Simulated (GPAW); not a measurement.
## ZnS: what the settings do to the optical spectrum

Settings are changed, step by step, from a base run on ZnS. The cell comes from an older database entry, whose edges can differ from later determinations, mostly by under a per cent.

Calculated with GPAW 26.7.0; DFT, PBE, plane-wave PAW (GPAW data sets), scalar-relativistic, RPA, optical limit.

The database entry behind the starting cell differs from later determinations by our own check (about 0.1 % short), so it need not match the best structure at ambient conditions.

### Step 1. Set-up

Symmetry: F-43m, No. 216, cubic system. The conventional cell has a = 5.404 Å, b = 5.404 Å, c = 5.404 Å, α = 90.00°, β = 90.00°, γ = 90.00°. Nearest to Zn lie 4 S at 2.34 Å. Nearest to S lie 4 Zn at 2.34 Å. Farther neighbours and most contacts between anions are not listed.

As a file:

```
Zn S
1.0
     0.00000    2.70200    2.70200
     2.70200    0.00000    2.70200
     2.70200    2.70200    0.00000
Zn S
1 1
Direct
  0.75000 0.75000 0.75000
  0.00000 0.00000 0.00000
```

### Step 2. Ground state

The self-consistent density comes first; it also tells whether there is a gap, which decides the occupations and the need for a Drude term.

This step: DFT, PBE, plane-wave PAW (GPAW data sets), scalar-relativistic, ground state (GPAW 26.7.0).

File gs.py:

```python
from ase import Atoms
from ase.dft.bandgap import bandgap
from gpaw import GPAW, PW, FermiDirac

atoms = Atoms(['Zn', 'S'],
              cell=[[0.000000000000, 2.702000000000, 2.702000000000],
                    [2.702000000000, 0.000000000000, 2.702000000000],
                    [2.702000000000, 2.702000000000, 0.000000000000]],
              scaled_positions=[[0.750000000000, 0.750000000000, 0.750000000000],
                                [0.000000000000, 0.000000000000, 0.000000000000]],
              pbc=[True, True, True])
atoms.calc = GPAW(mode=PW(550), xc='PBE', kpts={'size': (8, 8, 8), 'gamma': True},
                  occupations=FermiDirac(0.05), maxiter=150, txt='gs.txt')
print('energy (eV)', atoms.get_potential_energy())
print('Fermi level (eV)', atoms.calc.get_fermi_level())
print('valence electrons', atoms.calc.get_number_of_electrons())
print('gap (eV)', bandgap(atoms.calc, output=None)[0])
print('direct gap (eV)', bandgap(atoms.calc, direct=True, output=None)[0])
atoms.calc.write('gs.gpw')
```

Launch:

```sh
OMP_NUM_THREADS=1 python gs.py
```

Numbers of over 12 decimals in the logs are rounded to 6 here.

The program printed:

```text
__  _  _
 | _ |_)|_||  |
 |__||  | ||/\| - 26.7.0

Versions:
  Python: 3.12.14
  ASE:    3.29.0
  Numpy:  2.5.5
  Scipy:  1.18.1
  Libxc:  7.0.0

Input parameters:
  mode=PW(ecut=550.0),
  kpts=MonkhorstPack(size=(8, 8, 8), gamma=True),
  maxiter=150,
  occupations=Occupations(name='fermi-dirac', width=0.05, fixmagmom=False),
  xc=XC(name='PBE')

Diagonalizing LCAO Hamiltonian
Converting LCAO to pw mode

[...]
|          1 |        -2.562 |     2.000 |
|          2 |        -2.562 |     2.000 |
[...]
|         11 |        10.122 |     0.000 |
|         12 |        10.122 |     0.000 |

Gap: 2.105 eV
Transition (v -> c):
  (s=0, k=0, n=8, [0.00, 0.00, 0.00]) -> (s=0, k=0, n=9, [0.00, 0.00, 0.00])
No difference between direct/indirect transitions

--- standard output ---
energy (eV) -6.920834
Fermi level (eV) 4.697028
valence electrons 18.0
gap (eV) 2.104846
direct gap (eV) 2.104846
[key lines of the parts left out:]
Converged in 9 steps
Free energy:      -6.920834
dipole moment: (-14.584137, -14.584137, -14.584137)  # |e|*Ang
```

Elapsed: 10 s, on 1 thread of Arm Neoverse V1, shared host; peak memory 0.14 GiB.

Numbers from this step:

```
energy                 : -6.921 eV
Fermi energy           : 4.697 eV
gap on the k-mesh      : 2.105 eV
direct gap on the mesh : 2.105 eV
electrons              : 18
```

There is a gap, 2.10 eV on this mesh (points off the mesh can give less), so no carriers' term is needed.

### Step 3. Bands for the response

At the fixed density, many empty bands are solved on the mesh of the response, since the spectrum sums over them.

This step: DFT, PBE, plane-wave PAW (GPAW data sets), scalar-relativistic, bands at fixed density (GPAW 26.7.0).

File nscf.py:

```python
from ase.dft.bandgap import bandgap
from gpaw import GPAW, FermiDirac

calc = GPAW('gs.gpw').fixed_density(kpts={'size': (13, 13, 13), 'gamma': True}, nbands=39, convergence={'bands': 33},
                                    occupations=FermiDirac(0.001), txt='nscf.txt')
print('gap (eV)', bandgap(calc, output=None)[0])
print('direct gap (eV)', bandgap(calc, direct=True, output=None)[0])
print('top band over the Fermi level (eV)', min(calc.get_eigenvalues(kpt=k)[32] for k in range(len(calc.get_ibz_k_points()))) - calc.get_fermi_level())
calc.write('full.gpw', mode='all')
```

Launch:

```sh
OMP_NUM_THREADS=1 python nscf.py
```

The program printed:

```text
Diagonalizing LCAO Hamiltonian
Converting LCAO to pw mode
convergence criteria:
- Maximum integral of absolute [eigenst]ate change: 4e-08 eV^2 / valence electron
maximum number of iterations: 150

SCF iterations
|iter     |      energy | eigst |  dens |
|iter:   1||             | +3.63 |       |
|iter:   2||             | +2.45 |       |
|iter:   3||             | +1.62 |       |
[...]
|iter:  24||             | -6.90 |       |
|iter:  25||             | -7.25 |       |
|iter:  26||             | -7.64c|       |
SCF steps: 26
  __  _  _
 | _ |_)|_||  |
 |__||  | ||/\| - 26.7.0

Versions:
  Python: 3.12.14
  ASE:    3.29.0
  Numpy:  2.5.5
  Scipy:  1.18.1
  Libxc:  7.0.0

Input parameters:
  mode=PW(ecut=550.0),
  convergence={'bands': 33},
  gpts=array([21, 21, 21]),
  kpts=MonkhorstPack(size=(13, 13, 13), gamma=True),
  maxiter=150,
  nbands=39,
  occupations=Occupations(name='fermi-dirac', width=0.001, fixmagmom=False),
  parallel={},
  xc=XC(name='PBE')

--- standard output ---
gap (eV) 2.104846
direct gap (eV) 2.104846
top band over the Fermi level (eV) 32.474570
```

Run time: 3.2 min. Hardware: 1 thread; peak memory 0.22 GiB.

### Step 4. Dielectric function, RPA

Local fields let the induced charge screen the field inside the cell, which as a rule lowers ε, most along directions where the density is uneven.

This step: DFT, PBE, plane-wave PAW (GPAW data sets), scalar-relativistic, RPA, optical limit (GPAW 26.7.0).

File df.py:

```python
from gpaw.response.df import DielectricFunction

df = DielectricFunction('full.gpw', frequencies={'type': 'nonlinear', 'domega0': 0.03, 'omega2': 8},
                        ecut=70,
                        eta=0.12,
                        nbands=33,
                        txt='df.txt')
for direction in ['x']:
    df.get_dielectric_function(xc='RPA', direction=direction, filename=f'df_{direction}.csv')
```

Launch:

```sh
OMP_NUM_THREADS=1 python df.py
```

The program printed:

```text
Using integrator: PointIntegrator
NonLinearFrequencyDescriptor(from 0.000 to 54.352 eV, 476 points)
Nonperiodic BCs:  [False False False]
Using integrator: PointIntegrator
NonLinearFrequencyDescriptor(from 0.000 to 54.352 eV, 476 points)
Nonperiodic BCs:  [False False False]

Calculating chi0 body with:
    Ground state adapter containing:
    Number of spins: 1
    Number of kpoints: 2197
    Number of irreducible kpoints: 84
    Number of completely occupied states: 9
    Number of partially occupied states: 9

    Linear response parametrization:
    q_c: [0.0, 0.0, 0.0]
[...]
Calculating chi0 optical extensions with:
    Ground state adapter containing:
    Number of spins: 1
    Number of kpoints: 2197
    Number of irreducible kpoints: 84
    Number of completely occupied states: 9
    Number of partially occupied states: 9

    Linear response parametrization:
    Number of frequency points: 476
    Planewave cutoff: 70.0
    Number of bands: 33
    Number of planewaves: 59
    Broadening (eta): 0.12
Integrating chi0 head and wings.

Symmetries of q_c:
    Direct symmetries (Uq -> q): 24
    Indirect symmetries (TUq -> q): 24
In total 48 allowed symmetries.

84 groups of equivalent kpoints. 96.176604% reduction.

Integral kind: spectral function wings
```

It took 13 s on 1 thread; peak memory 0.3 GiB.

Numbers from this step:

| Quantity | Value |
| --- | --- |
| electronic dielectric constant ε∞, mean over x, y and z (by symmetry where fewer were run) | 5.576 |
| main peak of Im epsilon, first axis | 5.936 eV |

Values under the direct gap are tails of Lorentzian lines. The Im ε, E ∥ x by photon energy; read off at these points:

```csv
photon energy (eV),"Im ε, E ∥ x"
0.000,0
0.250,0.00979
0.500,0.0201
0.750,0.0315
1.000,0.0451
1.250,0.0624
1.500,0.0880
1.750,0.138
2.000,0.339
2.250,0.416
2.500,1.03
2.750,1.05
3.000,1.30
3.250,1.49
3.500,2.18
3.750,2.39
4.000,3.06
4.250,4.85
4.500,5.69
4.607,6.38
4.750,5.36
5.000,4.82
5.250,5.35
5.500,5.30
5.750,8.84
5.918,12.3
6.000,11.7
6.250,10.2
6.334,10.9
6.500,8.07
6.750,5.36
7.000,4.75
7.250,5.04
7.500,6.06
7.612,6.27
7.750,6.12
8.000,5.65
8.250,4.90
8.500,5.07
8.750,4.07
9.000,3.66
9.250,3.60
9.500,2.95
9.750,2.63
10.000,2.37
10.250,2.25
10.500,2.39
10.750,2.40
11.000,2.13
11.250,2.09
11.500,1.77
11.750,1.62
12.000,1.53
12.250,1.57
12.500,1.65
12.750,1.40
13.000,1.31
13.250,1.28
13.500,1.18
13.750,1.04
```

### Step 5. Scissors of 2 eV

The gap is opened by hand; the transitions move up and the static response falls.

Changes to df.py since step 4:

```diff
@@ -6,2 +6,3 @@
                         nbands=33,
+                        eshift=2,
                         txt='df.txt')
```

Launch:

```sh
OMP_NUM_THREADS=1 python df.py
```

The program printed:

```text
Using integrator: PointIntegrator
NonLinearFrequencyDescriptor(from 0.000 to 54.352 eV, 476 points)
Nonperiodic BCs:  [False False False]
Using integrator: PointIntegrator
NonLinearFrequencyDescriptor(from 0.000 to 54.352 eV, 476 points)
Nonperiodic BCs:  [False False False]

Calculating chi0 body with:
    Ground state adapter containing:
    Number of spins: 1
    Number of kpoints: 2197
    Number of irreducible kpoints: 84
    Number of completely occupied states: 9
    Number of partially occupied states: 9

    Linear response parametrization:
    q_c: [0.0, 0.0, 0.0]
[...]
Calculating chi0 optical extensions with:
    Ground state adapter containing:
    Number of spins: 1
    Number of kpoints: 2197
    Number of irreducible kpoints: 84
    Number of completely occupied states: 9
    Number of partially occupied states: 9

    Linear response parametrization:
    Number of frequency points: 476
    Planewave cutoff: 70.0
    Number of bands: 33
    Number of planewaves: 59
    Broadening (eta): 0.12
Integrating chi0 head and wings.

Symmetries of q_c:
    Direct symmetries (Uq -> q): 24
    Indirect symmetries (TUq -> q): 24
In total 48 allowed symmetries.

84 groups of equivalent kpoints. 96.176604% reduction.

Integral kind: spectral function wings
```

Wall time 12 s (1 thread); peak memory 0.3 GiB.

This step gave:

- electronic dielectric constant ε∞, mean over x, y and z (by symmetry where fewer were run): 4.472
- main peak of Im epsilon, first axis: 7.938 eV

The runs together. Im ε against photon energy; read off at these points:

```csv
photon energy (eV),base run,scissors of 2 eV
0.00,0,0
0.50,0.0201,0.00668
1.00,0.0451,0.0138
1.50,0.0880,0.0220
2.00,0.339,0.0320
2.50,1.03,0.0454
3.00,1.30,0.0656
3.50,2.18,0.105
4.00,3.06,0.354
4.50,5.69,1.05
4.61,6.38,1.33
5.00,4.82,1.30
5.50,5.30,2.19
5.92,12.3,2.49
6.00,11.7,3.11
6.33,10.8,4.61
6.50,8.07,5.72
7.00,4.75,4.86
7.50,6.06,5.35
7.61,6.27,5.92
8.00,5.65,11.7
8.50,5.07,8.18
9.00,3.66,4.75
9.50,2.95,6.14
10.00,2.37,5.70
10.50,2.39,5.13
11.00,2.13,3.72
11.50,1.77,3.01
12.00,1.53,2.41
12.50,1.65,2.44
13.00,1.31,2.18
13.50,1.18,1.82
```

ε∞ goes from 5.58 to 4.47 and the main peak goes from 5.94 to 7.94 eV, at about the same cost with the bands' step included (this step alone took 12 s, against 13 s).

The most distinct maxima of the Im ε (base run) lie at 4.61, 5.92 and 7.61 eV, the highest at 5.92 eV. 

### Step 6. Scissors of 3 eV

Changes to df.py since step 5:

```diff
@@ -6,3 +6,3 @@
                         nbands=33,
-                        eshift=2,
+                        eshift=3,
                         txt='df.txt')
```

Launch:

```sh
OMP_NUM_THREADS=1 python df.py
```

The program printed:

```text
Using integrator: PointIntegrator
NonLinearFrequencyDescriptor(from 0.000 to 54.352 eV, 476 points)
Nonperiodic BCs:  [False False False]
Using integrator: PointIntegrator
NonLinearFrequencyDescriptor(from 0.000 to 54.352 eV, 476 points)
Nonperiodic BCs:  [False False False]

Calculating chi0 body with:
    Ground state adapter containing:
    Number of spins: 1
    Number of kpoints: 2197
    Number of irreducible kpoints: 84
    Number of completely occupied states: 9
    Number of partially occupied states: 9

    Linear response parametrization:
    q_c: [0.0, 0.0, 0.0]
[...]
Calculating chi0 optical extensions with:
    Ground state adapter containing:
    Number of spins: 1
    Number of kpoints: 2197
    Number of irreducible kpoints: 84
    Number of completely occupied states: 9
    Number of partially occupied states: 9

    Linear response parametrization:
    Number of frequency points: 476
    Planewave cutoff: 70.0
    Number of bands: 33
    Number of planewaves: 59
    Broadening (eta): 0.12
Integrating chi0 head and wings.

Symmetries of q_c:
    Direct symmetries (Uq -> q): 24
    Indirect symmetries (TUq -> q): 24
In total 48 allowed symmetries.

84 groups of equivalent kpoints. 96.176604% reduction.

Integral kind: spectral function wings
```

It took 13 s on 1 thread; peak memory 0.3 GiB.

Numbers from this step:

- electronic dielectric constant ε∞, mean over x, y and z (by symmetry where fewer were run): 4.115
- main peak of Im epsilon, first axis: 8.941 eV

The runs together. Table of Im ε by photon energy; read off at these points:

```csv
photon energy (eV),base run,scissors of 3 eV
0.00,0,0
0.50,0.0201,0.00451
1.00,0.0451,0.00923
1.50,0.0880,0.0144
2.00,0.339,0.0204
2.50,1.03,0.0276
3.00,1.30,0.0369
3.50,2.18,0.0497
4.00,3.06,0.0694
4.50,5.69,0.109
4.61,6.38,0.125
5.00,4.82,0.359
5.50,5.30,1.05
5.92,12.3,1.17
6.00,11.7,1.31
6.33,10.8,1.85
6.50,8.07,2.18
7.00,4.75,3.12
7.50,6.06,5.72
7.61,6.27,6.42
8.00,5.65,4.89
8.50,5.07,5.38
9.00,3.66,11.8
9.50,2.95,8.22
10.00,2.37,4.76
10.50,2.39,6.16
11.00,2.13,5.72
11.50,1.77,5.16
12.00,1.53,3.74
12.50,1.65,3.03
13.00,1.31,2.44
13.50,1.18,2.45
```

ε∞ goes from 5.58 to 4.11 and the main peak goes from 5.94 to 8.94 eV, at about the same cost with the bands' step included (this step alone took 13 s, against 13 s).

### Step 7. ALDA kernel

The adiabatic LDA kernel adds short-range exchange and correlation to the response; in crystals it binds no excitons.

This step: DFT, PBE, plane-wave PAW (GPAW data sets), scalar-relativistic, linear-response TDDFT with the ALDA kernel, optical limit (GPAW 26.7.0).

File df.py:

```python
from gpaw.response.df import DielectricFunction

df = DielectricFunction('full.gpw', frequencies={'type': 'nonlinear', 'domega0': 0.03, 'omega2': 8},
                        ecut=70,
                        eta=0.12,
                        nbands=33,
                        txt='df.txt')
for direction in ['x']:
    df.get_dielectric_function(xc='ALDA', direction=direction, filename=f'df_{direction}.csv')
```

Launch:

```sh
OMP_NUM_THREADS=1 python df.py
```

The program printed:

```text
Using integrator: PointIntegrator
NonLinearFrequencyDescriptor(from 0.000 to 54.352 eV, 476 points)
Nonperiodic BCs:  [False False False]
Using integrator: PointIntegrator
NonLinearFrequencyDescriptor(from 0.000 to 54.352 eV, 476 points)
Nonperiodic BCs:  [False False False]

Calculating chi0 body with:
    Ground state adapter containing:
    Number of spins: 1
    Number of kpoints: 2197
    Number of irreducible kpoints: 84
    Number of completely occupied states: 9
    Number of partially occupied states: 9

    Linear response parametrization:
    q_c: [0.0, 0.0, 0.0]
[...]
Calculating chi0 optical extensions with:
    Ground state adapter containing:
    Number of spins: 1
    Number of kpoints: 2197
    Number of irreducible kpoints: 84
    Number of completely occupied states: 9
    Number of partially occupied states: 9

    Linear response parametrization:
    Number of frequency points: 476
    Planewave cutoff: 70.0
    Number of bands: 33
    Number of planewaves: 59
    Broadening (eta): 0.12
Integrating chi0 head and wings.

Symmetries of q_c:
    Direct symmetries (Uq -> q): 24
    Indirect symmetries (TUq -> q): 24
In total 48 allowed symmetries.

84 groups of equivalent kpoints. 96.176604% reduction.

Integral kind: spectral function wings
```

The job ended after 14 s (1 thread; peak memory 0.58 GiB).

This step gave:

* electronic dielectric constant ε∞, mean over x, y and z (by symmetry where fewer were run): 5.836
* main peak of Im epsilon, first axis: 5.916 eV

The runs together. The Im ε by photon energy; read off at these points:

```csv
photon energy (eV),base run,ALDA kernel
0.000,0,0
0.250,0.00979,0.0106
0.500,0.0201,0.0218
0.750,0.0315,0.0342
1.000,0.0451,0.0488
1.250,0.0624,0.0677
1.500,0.0880,0.0952
1.750,0.138,0.148
2.000,0.339,0.362
2.250,0.416,0.446
2.500,1.03,1.11
2.750,1.05,1.14
3.000,1.30,1.43
3.250,1.49,1.66
3.500,2.18,2.43
3.750,2.39,2.66
4.000,3.06,3.53
4.250,4.85,5.42
4.500,5.69,6.43
4.607,6.38,7.06
4.750,5.36,5.82
5.000,4.82,5.26
5.250,5.35,5.96
5.500,5.30,5.93
5.750,8.84,10.2
5.918,12.3,13.3
6.000,11.7,12.2
6.250,10.2,10.5
6.334,10.9,10.9
6.500,8.07,7.87
6.750,5.36,5.32
7.000,4.75,4.83
7.250,5.04,5.33
7.500,6.06,6.32
7.612,6.27,6.53
7.750,6.12,6.32
8.000,5.65,5.76
8.250,4.90,5.06
8.500,5.07,5.17
8.750,4.07,4.02
9.000,3.66,3.72
9.250,3.60,3.56
9.500,2.95,2.95
9.750,2.63,2.65
10.000,2.37,2.41
10.250,2.25,2.34
10.500,2.39,2.48
10.750,2.40,2.46
11.000,2.13,2.08
11.250,2.09,2.07
11.500,1.77,1.72
11.750,1.62,1.62
12.000,1.53,1.55
12.250,1.57,1.59
12.500,1.65,1.63
12.750,1.40,1.35
13.000,1.31,1.29
13.250,1.28,1.25
13.500,1.18,1.14
13.750,1.04,1.01
```

ε∞ goes from 5.58 to 5.84 and the main peak goes from 5.94 to 5.92 eV, at about the same cost with the bands' step included (this step alone took 14 s, against 13 s).

[end of part 1 of 2]

[Machine, clock and banner lines and Python warnings are left out of the logs.]

[Logs are printed without paths, hosts, clocks, repeated set-up lines and the standing remarks that a program may print on its own settings, such as how far it seeks lower states.]

[Hosts, paths, dates, database ids (printed as entryN), source tags and the programs' standing remarks are cut or masked in the printed files.]
